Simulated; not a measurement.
# H_Cl (0) in a 216-atom cell of NaCl (Fm-3m)

One charge state (0) of a hydrogen on a lattice site in NaCl (Fm-3m), run in a cell of 216 host atoms with 1 Cl taken out and 1 H put in.

Calculated with an electronic-structure code; plane-wave PAW DFT, PBEsol; relaxation and single points of a defect supercell.

## Step 1: Set-up

The cell holds 216 atoms: 108 Na, 107 Cl and 1 H. Cell: a = 16.800 Å, b = 16.800 Å, c = 16.800 Å, α = 90.0°, β = 90.0°, γ = 90.0°. It derives from NaCl (space group Fm-3m). Nearest the centre at fractional (0.500, 0.500, 0.500): H112 at 0.00 Å, Na116 at 2.80 Å, Na178 at 2.80 Å, Na131 at 2.80 Å, Na108 at 2.80 Å, Na107 at 2.80 Å, Na106 at 2.80 Å, Cl190 at 3.96 Å.

Known beforehand: the electronic dielectric constant, 2.57, and the static one, 6.01, computed on the host (DFPT, PBEsol).

The cell's shortest repeat is 16.8 Å.

## Step 2: Geometry, PBEsol

Each atom starts 0.05 Å or so off its site in a random direction: a symmetric start keeps its symmetry, and would miss off-centre moves and Jahn–Teller distortions. Forces are taken at the zone centre alone.

Contents of q0.relax_smeared/input.yaml:

```yaml
crystal:
  lattice:
    - [5.6, 0.0, 0.0]
    - [0.0, 5.6, 0.0]
    - [0.0, 0.0, 5.6]
  atoms:
    - { symbol: Na, position: [0.0, 0.0, 0.0] }
    - { symbol: Na, position: [0.0, 0.5, 0.5] }
    - { symbol: Na, position: [0.5, 0.0, 0.5] }
    - { symbol: Na, position: [0.5, 0.5, 0.0] }
    - { symbol: Cl, position: [0.0, 0.0, 0.5] }
    - { symbol: Cl, position: [0.0, 0.5, 0.0] }
    - { symbol: Cl, position: [0.5, 0.0, 0.0] }
    - { symbol: Cl, position: [0.5, 0.5, 0.5] }
  supercell: [3, 3, 3]
  defects: [{ substitution: { at: 111, symbol: H } }]
basis:
  ecutwfc: 420
  xc_grid: 2
hamiltonian:
  xc: pbesol
kpoints:
  mp_grid: { grid: [1, 1, 1] }
scf:
  occupations: { method: fermi_dirac, width: 0.01 }
  max_iter: 100
output:
  forces: true
  charged_corrections: { epsilon: 2.57, static_epsilon: 6.01 }
relax:
  f_tol: 0.01
  max_steps: 80
  random_displacement: { amplitude: 0.05, seed: 7 }
checkpoint:
  write: "../q0.relax_smeared.run"
  compress: false
  write_wavefunctions: true
  write_every: 100000
```

Launch:

```sh
dft run input.yaml --threads 12 --pin off --max-ram 56524MiB --backend cuda --events-out ev --progress --plain --runs-dir out
```

Numbers of over 12 decimals in the logs are rounded to 6 here.

Output:

```text
[... repeated set-up lines and file paths are left out, and long positions are rounded to six places ...]
Engine: dft, aarch64-unknown-linux-gnu
Pseudopotentials: kind: paw
Pseudopotential: Na, paw, valence charge 9, recommended cutoff 420 eV (normal), Na.paw
Pseudopotential: Cl, paw, valence charge 7, recommended cutoff 420 eV (normal), Cl.paw
Pseudopotential: H, paw, valence charge 1, recommended cutoff 420 eV (normal), H.paw
Functional definition: PBEsol
  exchange = pbesol_x
  correlation = pbesol_c
[...]
Crystal: 216 atoms, lattice volume = 4741.632 Å³
Basis set: ecut = 420 eV, 92589 PW (Γ), exchange–correlation on 240×240×240 points (8 copies of the dense FFT grid, shifted against one another)
Bands: 1077, of which v1, the nominal top of the filled ones, is band 861 counted from 1 (860 counted from 0)
Symmetry: 1 space group operations
k-points: 1
Non-local potential: Na, projectors of the file, l = 0: 3, l = 1: 2, l = 2: 1
Non-local potential: Cl, projectors of the file, l = 0: 2, l = 1: 2, l = 2: 2
Non-local potential: H, projectors of the file, l = 0: 2, l = 1: 1
PAW form: soft (Blöchl's): semilocal exchange-correlation on the pseudo side does not see the compensation charge
PAW frozen core: Na, regenerated for the run's functional, and the local potential with it (the file was generated under x = pbe(κ = 0.804, μ = 0.219515), c = pbe(β = 0.066725))
PAW frozen core: Cl, regenerated for the run's functional, and the local potential with it (the file was generated under x = pbe(κ = 0.804, μ = 0.219515), c = pbe(β = 0.066725))
PAW one-centre angular grid: Na, 110 points (default); XC on 64 Gauss nodes
PAW one-centre angular grid: Cl, 110 points (default); XC on 64 Gauss nodes
PAW one-centre angular grid: H, 110 points (default); XC on 64 Gauss nodes
Initial density: superposition of atomic densities (neutral atoms: chi_scale 0, normalization atom), corrected by the library's trained network
Initial wavefunctions: pseudopotential atomic-orbital guess
[...]
Functional: x = pbesol(κ = 0.804, μ = 0.123457), c = pbesol(β = 0.046)
SCF iter   1: F=—  HF=-273302.067734 eV  |F-HF|=—  |Δ(HF+E_count)|=         —  Δρ=3.64e-3  dr2=8.25e-1  ethr=1.77e-3  ⟨swp⟩=6.0  Hψ=3909  notcnv=0  defer=107
preconditioner: auto → Resta (q_TF=auto, 2.304 Å⁻¹)  ε∞=2.7  [insulator: Δε(μ)=3.319 eV  Ē_g=12.155 eV  σ=0.010 eV  W_gap=1.00  n_scr=948 (ndim 8)  ℏωp=15.8 eV  f_vac=0.028  D(μ)=0.00/eV (n_scr^D=0)  ε∞_Penn≈2.7]
SCF iter   2: F=—  HF=-273301.622152 eV  |F-HF|=—  |Δ(HF+E_count)|=   4.46e-1  Δρ=1.37e-3  dr2=1.16e-1  ethr=4.79e-5  ⟨swp⟩=2.0  Hψ=1541  notcnv=0  defer=209
[...]
SCF iter   7: F=-273301.584437 eV  HF=-273301.584437 eV  |F-HF|=9.11e-8  |Δ(HF+E_count)|=   9.22e-7  Δρ=2.56e-6  dr2=3.04e-7  ethr=1.45e-10  ⟨swp⟩=3.0  Hψ=2803  notcnv=0
SCF 1 converged in 7 iterations: F = -273301.584437 eV  dr2 = 3.04e-7
  greatest PAW one-centre occupation: 0.999 electrons in one spin orbital (limit 2), on the Na atom at site 33 (counted from 0), in its partial waves of l = 0
relax step   1: F+E_penalty+E_count = -273301.58443723 eV  Δ(F+E_penalty+E_count) = +0.000e0 eV  max|allowed force component| = 2.551e-1 eV/Å  Δτ_max = 0.0000 Å  (7 SCF iters, dr2 threshold 2.50e-6 eV, accepted)
[... the SCF cycles and remarks between the steps are left out from here to the last step ...]
relax step   2: F+E_penalty+E_count = -273302.18602512 eV  Δ(F+E_penalty+E_count) = -6.016e-1 eV  max|allowed force component| = 9.475e-2 eV/Å  Δτ_max = 0.1562 Å  (6 SCF iters, dr2 threshold 4.07e-6 eV, accepted)
relax step   3: F+E_penalty+E_count = -273302.30267165 eV  Δ(F+E_penalty+E_count) = -1.166e-1 eV  max|allowed force component| = 1.557e-2 eV/Å  Δτ_max = 0.0595 Å  (7 SCF iters, dr2 threshold 5.61e-7 eV, accepted)
[...]
SCF 4 converged in 6 iterations: F = -273302.304322 eV  dr2 = 4.17e-8
[...]
relax step   4: F+E_penalty+E_count = -273302.30432155 eV  Δ(F+E_penalty+E_count) = -1.650e-3 eV  max|allowed force component| = 4.006e-3 eV/Å  Δτ_max = 0.0210 Å  (6 SCF iters, accepted)
[...]
SCF converged after 6 iterations
[...]
- { symbol: Cl, position: [0.833041, 0.167145, 0.500058] }
    - { symbol: Na, position: [0.666669, 9.874287740450807e-5, 0.666636] }
    - { symbol: Na, position: [0.666694, 0.166807, 0.833350] }
    - { symbol: Na, position: [0.833421, 0.000120, 0.833363] }
    - { symbol: Na, position: [0.833405, 0.166805, 0.666623] }
    - { symbol: Cl, position: [0.666718, 0.000116, 0.833374] }
    - { symbol: Cl, position: [0.666737, 0.166927, 0.666710] }
    - { symbol: Cl, position: [0.833377, 0.000108, 0.666680] }
    - { symbol: Cl, position: [0.833423, 0.166803, 0.833352] }
    - { symbol: Na, position: [0.666682, 0.333575, 6.572093095800661e-5] }
    - { symbol: Na, position: [0.666044, 0.500128, 0.167195] }
    - { symbol: Na, position: [0.833422, 0.333541, 0.166735] }
    - { symbol: Na, position: [0.833232, 0.500124, 3.0337604503215918e-5] }
    - { symbol: Cl, position: [0.666740, 0.333480, 0.166843] }
    - { symbol: Cl, position: [0.666611, 0.500126, 3.751003311768228e-5] }
    - { symbol: Cl, position: [0.833418, 0.333511, 1.5444241834220895e-5] }
    - { symbol: Cl, position: [0.833044, 0.500112, 0.167100] }
    - { symbol: Na, position: [0.666860, 0.333396, 0.333338] }
    - { symbol: Na, position: [0.658848, 0.500080, 0.500041] }
    - { symbol: Na, position: [0.832948, 0.334150, 0.500034] }
    - { symbol: Na, position: [0.832932, 0.500106, 0.334107] }
    - { symbol: Cl, position: [0.665614, 0.334573, 0.500065] }
    - { symbol: Cl, position: [0.665596, 0.500102, 0.334526] }
    - { symbol: Cl, position: [0.833292, 0.333456, 0.333409] }
    - { symbol: Cl, position: [0.831809, 0.500093, 0.500044] }
    - { symbol: Na, position: [0.666831, 0.333409, 0.666798] }
    - { symbol: Na, position: [0.666036, 0.500119, 0.832826] }
    - { symbol: Na, position: [0.833398, 0.333536, 0.833318] }
    - { symbol: Na, position: [0.832928, 0.500098, 0.665956] }
    - { symbol: Cl, position: [0.666734, 0.333464, 0.833277] }
    - { symbol: Cl, position: [0.665635, 0.500090, 0.665590] }
    - { symbol: Cl, position: [0.833289, 0.333442, 0.666694] }
    - { symbol: Cl, position: [0.833030, 0.500122, 0.832977] }
    - { symbol: Na, position: [0.666693, 0.666712, 8.315883302830163e-5] }
    - { symbol: Na, position: [0.666708, 0.833419, 0.166810] }
    - { symbol: Na, position: [0.833438, 0.666730, 0.166781] }
    - { symbol: Na, position: [0.833412, 0.833424, 6.94863403390076e-5] }
    - { symbol: Cl, position: [0.666776, 0.666756, 0.166865] }
    - { symbol: Cl, position: [0.666733, 0.833421, 7.435833256326102e-5] }
    - { symbol: Cl, position: [0.833431, 0.666716, 6.041355757255667e-5] }
    - { symbol: Cl, position: [0.833421, 0.833454, 0.166721] }
    - { symbol: Na, position: [0.666871, 0.666842, 0.333386] }
    - { symbol: Na, position: [0.666072, 0.832890, 0.500086] }
    - { symbol: Na, position: [0.832946, 0.666034, 0.500080] }
    - { symbol: Na, position: [0.833410, 0.833392, 0.333475] }
    - { symbol: Cl, position: [0.665649, 0.665614, 0.500078] }
    - { symbol: Cl, position: [0.666734, 0.833307, 0.333415] }
    - { symbol: Cl, position: [0.833303, 0.666744, 0.333411] }
    - { symbol: Cl, position: [0.833048, 0.833043, 0.500048] }
    - { symbol: Na, position: [0.666824, 0.666817, 0.666815] }
    - { symbol: Na, position: [0.666692, 0.833414, 0.833359] }
    - { symbol: Na, position: [0.833436, 0.666719, 0.833349] }
    - { symbol: Na, position: [0.833421, 0.833382, 0.666655] }
    - { symbol: Cl, position: [0.666773, 0.666760, 0.833304] }
    - { symbol: Cl, position: [0.666772, 0.833317, 0.666722] }
    - { symbol: Cl, position: [0.833294, 0.666749, 0.666716] }
    - { symbol: Cl, position: [0.833413, 0.833435, 0.833409] }
```

Elapsed: 10 s, on 1 × NVIDIA GB200 with 12 threads of Arm Neoverse V2, shared host; peak memory 3.8 GiB.

Step by step:

```csv
step,energy less that of the first step (eV),largest force component (eV/Å)
1,0.0000,0.2551
2,-0.6016,0.0948
3,-0.7182,0.0156
4,-0.7199,0.0040
```

The atoms that moved most (Å, from the sites as typed, ahead of the random displacement, the mean shift of all atoms taken out):

```csv
atom,dx,dy,dz,length
Na116,0.000,0.000,-0.135,0.135
Na178,-0.133,0.000,0.000,0.133
Na131,0.000,-0.132,0.001,0.132
Na108,-0.001,0.000,0.131,0.131
Na106,0.130,0.000,0.000,0.130
Na107,0.000,0.129,0.000,0.129
Cl133,0.020,-0.020,0.000,0.028
Cl118,0.019,0.000,-0.020,0.028
```

The largest force component ends at 0.0040 eV/Å, within the tolerance of 0.01 eV/Å. The energy fell by 0.72 eV, counted from the randomly displaced start.

Neighbours of H112 at the end:

```csv
atom,distance (Å)
Na116,2.662
Na178,2.665
Na131,2.666
Na108,2.672
Na106,2.672
Na107,2.672
Cl190,3.930
Cl143,3.930
Cl205,3.931
Cl119,3.931
Cl118,3.931
Cl181,3.932
Cl133,3.932
Cl182,3.933
Cl135,3.934
Cl109,3.934
```

## Step 3: Levels and charges at this geometry

This run also reports how far each state near the gap is spread.

Contents of q0.point/input.yaml:

```yaml
crystal:
  checkpoint: "../q0.relax_smeared.run"
  host: checkpoint
basis:
  ecutwfc: 420
  xc_grid: 2
hamiltonian:
  xc: pbesol
kpoints:
  mp_grid: { grid: [1, 1, 1] }
scf:
  occupations: { method: fermi_dirac, width: 0.01 }
  max_iter: 100
output:
  forces: true
  eigenvalues: true
  charged_corrections:
    epsilon: 2.57
    static_epsilon: 6.01
    defect_position: [0.5, 0.5, 0.5]
  eigenstates: { localisation: true }
  populations: true
  band_densities: [{ bands: [v1, v1] }, { bands: [c1, c1] }]
  write_density: true
  write_potential: true
  volumetric_format: npy
checkpoint:
  read: "../q0.relax_smeared.run"
  write: "../q0.point.run"
  compress: false
  write_wavefunctions: false
  write_every: 100000
```

Output:

```text
crystal.checkpoint: the structure is that of <dir>, a `relax` run, at its step 4: its result, under pbesol at a charge of 0 e; 216 atoms read, 0 with a starting moment; crystal.structure_sha256 for th [...]
[...]
Crystal: 216 atoms, lattice volume = 4741.632 Å³
Basis set: ecut = 420 eV, 92589 PW (Γ), exchange–correlation on 240×240×240 points (8 copies of the dense FFT grid, shifted against one another)
Bands: 1077, of which v1, the nominal top of the filled ones, is band 861 counted from 1 (860 counted from 0)
[...]
SCF iter   2: F=-273302.304322 eV  HF=-273302.304322 eV  |F-HF|=6.17e-9  |Δ(HF+E_count)|=   5.88e-9  Δρ=4.24e-7  dr2=9.97e-9  ethr=2.44e-12  ⟨swp⟩=6.0  Hψ=4844  notcnv=0
SCF 1 converged in 2 iterations: F = -273302.304322 eV  dr2 = 9.97e-9
[...]
SCF converged after 2 iterations
Free energy (F): -273302.304322 eV
[...]
Fermi energy:    4.311318 eV
[...]
spilling = 0.002518 (of n_electrons = 1722.000000)
--- Band densities, each state counted as filled ---
[...]
```

Run time: 6.8 s. Hardware: 1 × NVIDIA GB200 with 12 threads; peak memory 3.3 GiB; 43 s of CPU time.

States next to the filling edge at the first k-point, on the run's own zero (eigenstates.tsv). The participation number counts the atoms that a state is spread over, of 216; bands count from 0.

```csv
spin,band,energy (eV),occupation,participation,largest share on,share
both,855,1.049,2.00,68.2,Cl184,0.04
both,856,1.050,2.00,66.9,Cl120,0.05
both,857,1.173,2.00,114.4,Cl88,0.01
both,858,1.173,2.00,114.7,Cl104,0.01
both,859,1.173,2.00,114.5,Cl184,0.01
both,860,2.404,2.00,1.8,H112,0.74
both,861,6.219,0.00,209.2,Na1,0.01
both,862,7.232,0.00,113.2,H112,0.02
both,863,7.233,0.00,108.3,H112,0.02
both,864,7.233,0.00,108.7,H112,0.02
both,865,7.301,0.00,120.3,Na83,0.02
```

Under PBEsol at the zone centre alone, the highest filled state is spread over 2 of 216 atoms, and the lowest empty one, 3.81 eV above it, is spread over 209 of 216 atoms.

From the caveats of place-levels on the PBEsol run of this state at the zone centre alone, each cut to its opening words:

- charge 0: its only k-point is the zone centre, where a defect's energies can be off by tenths of an eV or more

## Step 4: Results

```json
{
  "charge": "0",
  "total moment": "none, the run has no spin polarisation",
  "energy gained in the first finished relaxation of this state as set up": "0.72 eV, from the randomly displaced start",
  "largest displacement from the ideal sites": "0.14 Å",
  "neighbours of H112": "Na 2.66, Na 2.67, Na 2.67, Na 2.67, Na 2.67, Na 2.67 Å",
  "move of H112 off its site": "0.00 Å",
  "highest filled state at the first k-point": "spread over 2 of 216 atoms",
  "lowest empty state at the first k-point": "3.81 eV above it, spread over 209 of 216 atoms"
}
```

In words: At charge 0 the cell relaxes by 0.72 eV from its start (a figure that depends in part on that start) in its first finished relaxation; after the last one (PBEsol) atoms stand up to 0.14 Å from the ideal sites; at the first k-point the highest filled state is spread over 2 of 216 atoms and the lowest empty one lies 3.81 eV above it. place-levels (PBEsol) holds charge 0 at 0 μB. The energy fell by 0.720 eV from the randomly displaced start; against the sites as typed, Na116 ends farthest off, by 0.14 Å, once the mean shift is taken out. Limits: PBEsol makes the gap too small and tends to spread out bound carriers.

[Logs are printed without paths, hosts, clocks, repeated set-up lines and the standing remarks that a program may print on its own settings, such as how far it seeks lower states.]

[Hosts, paths, dates, database ids (printed as entryN), source tags and the programs' standing remarks are cut or masked in the printed files.]

[A defect's name tells the site on which it was built; relaxed atoms can leave that site.]

[For some hosts the program warned that the k-mesh of the response run may be too coarse for force constants and the static dielectric constant; such warnings are not shown here.]
